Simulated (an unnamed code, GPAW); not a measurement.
# Energy-loss spectra of Ga2SeS (model structure) at finite momentum

What would EELS show for Ga2SeS (model structure) at finite q? The cell was made here by substitution or stacking, whether or not such a phase is known. The cell is first relaxed with the unnamed code.

Calculated with GPAW 26.7.0; DFT, PBE, plane-wave PAW (GPAW data sets), scalar-relativistic, RPA, finite momentum transfer.

This is a report of a sequence of runs, with most program output left out.

## 1. Starting point

The cell holds 4 atoms: 1 Se, 2 Ga and 1 S. Its edges and angles: a = 3.669 Å, b = 3.669 Å, c = 33.025 Å, α = 90.0°, β = 90.0°, γ = 60.0°. The Se of the upper face replaced by S in a single layer of GaSe. Vacuum lies along c. The height across the vacuum is the one that the program set for its solve, not the one typed.

## 2. Relaxation

The structure was built or cut out here, so it is relaxed before any spectrum is computed.

This step: DFT, PBE, plane-wave PAW, default files, scalar-relativistic, relaxation (unnamed code).

Input file input.yaml:

```yaml
crystal:
  lattice:
    - [3.6689089687, -2.9e-09, 0.0]
    - [1.8344544869, 3.1773683697, 0.0]
    - [0.0, 0.0, 20.74487116]
  atoms:
    - { symbol: Se, position: [0.6666666667, 0.6666666667, 0.38882735] }
    - { symbol: Ga, position: [0.0, 0.0, 0.44290587] }
    - { symbol: Ga, position: [0.0, 0.0, 0.5570461] }
    - { symbol: S, position: [0.6666666667, 0.6666666667, 0.61117265] }
  periodic: [true, true, false]
kpoints:
  mp_grid: { grid: [7, 7, 1] }
scf:
  occupations: { method: fermi_dirac, width: 0.05 }
hamiltonian:
  xc: pbe
output:
  forces: true
  stress: true
relax:
  f_tol: 0.02
  max_steps: 50
  cell: {}
```

Run with:

```console
> dft run input.yaml --threads 1 --pin off --max-ram 4096MiB --backend cpu --events-out ev --progress --plain --runs-dir out
```

Run time: 33 s. Hardware: 1 thread of Arm Neoverse V2, shared host; peak memory 0.5 GiB.

With the open boundary the program solves in a cell lengthened to 33.0 Å along the normal; volumes below are of that cell.

The steps of the relaxation:

```csv
step,energy less that of the first step (eV),largest force component (eV/Å),volume (Å³)
1,0.0000,1.2130,384.99
2,-0.1188,0.2130,391.89
3,-0.1231,0.0492,395.18
4,-0.1235,0.0050,396.25
5*,-0.1240,0.0049,396.25
```

Relaxation steps marked * repeat the geometry before them on a plane-wave basis chosen anew for their cell, so energy and pressure can jump there.

Forces are held to the 6 operations that the run works with; a distortion that breaks them can't arise in this run.

```csv
cell as run,before,after,change
a (Å),3.669,3.722,+1.5 %
b (Å),3.669,3.722,+1.5 %
```

The atoms that moved most (Å, along periodic axes as changes of fractional coordinates times the final cell, across vacuum about the mean position):

```csv
atom,dx,dy,dz,length
Se1,0.000,0.000,-0.099,0.099
Ga3,0.000,0.000,0.095,0.095
S4,0.000,0.000,0.012,0.012
Ga2,0.000,0.000,-0.008,0.008
```

Final coordinates:

```xyz
4
Lattice="3.7222 0.0000 0.0000 1.8611 3.2235 0.0000 0.0000 0.0000 33.0250" Properties=species:S:1:pos:R:3
Se    3.7222    2.1490    7.9673
Ga    0.0000    0.0000    9.1799
Ga    0.0000    0.0000   11.6504
S     3.7222    2.1490   12.6912
```

The relaxation ends with a largest force component of 0.0049 eV/Å.

## 3. Ground state

The self-consistent density comes first; it also tells whether there is a gap, which decides the occupations and the need for a Drude term.

This step: DFT, PBE, plane-wave PAW (GPAW data sets), scalar-relativistic, ground state (GPAW 26.7.0).

The cell differs from the one that the last finished run ended in (c 33.025 → 20.745 Å).

Input file gs.py:

```python
from ase import Atoms
from ase.dft.bandgap import bandgap
from gpaw import GPAW, PW, FermiDirac

atoms = Atoms(['Se', 'Ga', 'Ga', 'S'],
              cell=[[3.722175888718, -0.000000002972, 0.000000000000],
                    [1.861087946933, 3.223498875498, 0.000000000000],
                    [0.000000000000, 0.000000000000, 20.744871160000]],
              scaled_positions=[[0.666666666667, 0.666666666667, 0.386144436000],
                                [1.000000000000, 1.000000000000, 0.444594312800],
                                [1.000000000000, 1.000000000000, 0.563685269900],
                                [0.666666666667, 0.666666666667, 0.613855564000]],
              pbc=[True, True, False])
atoms.calc = GPAW(mode=PW(450), xc='PBE', kpts={'size': (7, 7, 1), 'gamma': True},
                  occupations=FermiDirac(0.05), maxiter=150, txt='gs.txt')
print('energy (eV)', atoms.get_potential_energy())
print('Fermi level (eV)', atoms.calc.get_fermi_level())
print('valence electrons', atoms.calc.get_number_of_electrons())
print('gap (eV)', bandgap(atoms.calc, output=None)[0])
print('direct gap (eV)', bandgap(atoms.calc, direct=True, output=None)[0])
atoms.calc.write('gs.gpw')
```

Run with:

```console
> OMP_NUM_THREADS=1 python gs.py
```

Read-outs, printed or worked out from the files:

| Item | Value |
| --- | --- |
| energy | -15.85 eV |
| Fermi energy | -1.306 eV |
| gap on the k-mesh | 2.032 eV |
| direct gap on the mesh | 2.144 eV |
| electrons | 18 |

There is a gap, 2.03 eV on this mesh (points off the mesh can give less).

## 4. Bands for the response

At the fixed density, many empty bands are solved on the mesh of the response, since the spectrum sums over them.

This step: DFT, PBE, plane-wave PAW (GPAW data sets), scalar-relativistic, bands at fixed density (GPAW 26.7.0).

Input file nscf.py:

```python
from ase.dft.bandgap import bandgap
from gpaw import GPAW, FermiDirac

calc = GPAW('gs.gpw').fixed_density(kpts={'size': (24, 24, 1), 'gamma': True}, nbands=59, convergence={'bands': 53},
                                    occupations=FermiDirac(0.001), txt='nscf.txt')
print('gap (eV)', bandgap(calc, output=None)[0])
print('direct gap (eV)', bandgap(calc, direct=True, output=None)[0])
print('top band over the Fermi level (eV)', min(calc.get_eigenvalues(kpt=k)[52] for k in range(len(calc.get_ibz_k_points()))) - calc.get_fermi_level())
calc.write('full.gpw', mode='all')
```

Run with:

```console
> OMP_NUM_THREADS=1 python nscf.py
```

This step gave:

| Property | Result |
| --- | --- |
| gap on the k-mesh | 2.027 eV |

## 5. Loss at finite momentum

The inverse dielectric function at finite momentum is what electrons and inelastic X-rays measure.

This step: DFT, PBE, plane-wave PAW (GPAW data sets), scalar-relativistic, RPA, finite momentum transfer (GPAW 26.7.0).

Input file eels.py:

```python
import numpy as np
from gpaw.response.df import DielectricFunction

df = DielectricFunction('full.gpw', frequencies={'type': 'nonlinear', 'domega0': 0.03, 'omega2': 8},
                        ecut=50,
                        eta=0.2,
                        nbands=53,
                        truncation='2D',
                        txt='df.txt')
for i, q_c in enumerate([[0.0000000000, 0.0416666667, 0.0000000000], [0.0000000000, 0.0833333333, 0.0000000000], [0.0000000000, 0.2083333333, 0.0000000000], [0.0000000000, 0.3333333333, 0.0000000000], [0.0000000000, 0.5000000000, 0.0000000000]]):
    df.get_eels_spectrum(xc='RPA', q_c=np.array(q_c), filename=f'eels_{i}.csv')
```

Run with:

```console
> OMP_NUM_THREADS=1 python eels.py
```

Numbers from this step:

* centre of weight of the strongest loss peak in the window: 9.440 eV

The momentum lies along (0.00, 1.00, 0.00); shown as far as the bands summed reach, 18 eV; for a sheet the height is as the program scales it. The loss function −Im 1/ε(q,E) by energy loss; read off at these points:

```csv
energy loss (eV),q = 0.08 Å⁻¹,q = 0.16 Å⁻¹,q = 0.41 Å⁻¹,q = 0.65 Å⁻¹,q = 0.97 Å⁻¹
0.0,0,0,0,0,0
1.0,0.00690,0.00351,0.00167,0.00130,0.00102
2.0,0.0203,0.00944,0.00479,0.00409,0.00344
3.0,0.0825,0.0432,0.0223,0.0227,0.0211
4.0,0.183,0.0805,0.0342,0.0297,0.0252
5.0,0.435,0.168,0.0605,0.0511,0.0439
6.0,0.794,0.344,0.126,0.0868,0.0688
7.0,0.959,0.391,0.174,0.125,0.0931
8.0,1.53,0.613,0.220,0.149,0.0810
9.0,1.93,0.921,0.296,0.177,0.128
10.0,1.48,1.01,0.359,0.204,0.153
10.7,1.62,1.24,0.418,0.238,0.158
11.0,1.43,1.35,0.458,0.251,0.160
12.0,1.01,1.21,0.513,0.276,0.183
13.0,0.737,1.23,0.670,0.333,0.205
14.0,0.451,0.812,0.801,0.430,0.237
14.6,0.356,0.608,0.857,0.511,0.262
15.0,0.336,0.532,0.849,0.558,0.276
16.0,0.285,0.438,0.741,0.596,0.294
17.0,0.247,0.363,0.665,0.596,0.309
```

The loss function −Im 1/ε(q,E) (q = 0.08 Å⁻¹) has its highest peak at 9.02 eV.

## 6. Another setting tried

In this try the input is made faulty on purpose, to show what that does.

Input file eels.py:

```python
import numpy as np
from gpaw.response.df import DielectricFunction

df = DielectricFunction('full.gpw', frequencies={'type': 'nonlinear', 'domega0': 0.03, 'omega2': 8},
                        ecut=50,
                        eta=0.2,
                        nbands=53,
                        truncation='2D',
                        txt='df.txt')
for i, q_c in enumerate([[0.0137000000, 0.0000000000, 0.0000000000]]):
    df.get_eels_spectrum(xc='RPA', q_c=np.array(q_c), filename=f'eels_{i}.csv')
```

Run with:

```console
> OMP_NUM_THREADS=1 python eels.py
```

The program refused the input before any cycle.

The program's message: “ValueError: Requested k-point is not on the grid. Please check that your q-points of interest are commensurate with the k-point grid.”

The fault put into the input: a momentum transfer that is no difference of mesh points.

The base run's input doesn't have this fault.

## 7. Summary of results

* centre of weight of the strongest loss peak in the window (loss at finite momentum, q = 0.08 per Å): 9.44 eV

What this shows: At q = 0.08 Å⁻¹ the loss function has distinct maxima near 9.1 eV and 10.6 eV. Heights and fine structure depend on the k-mesh and the broadening typed. The window ends at 18 eV, and stronger loss can lie above it. Excitons are missing, and the PBE gap sets the onset of loss too low as a rule.

[Machine, clock and banner lines and Python warnings are left out of the logs.]

[Logs are printed without paths, hosts, clocks, repeated set-up lines and the standing remarks that a program may print on its own settings, such as how far it seeks lower states.]

[Hosts, paths, dates, database ids (printed as entryN), source tags and the programs' standing remarks are cut or masked in the printed files.]
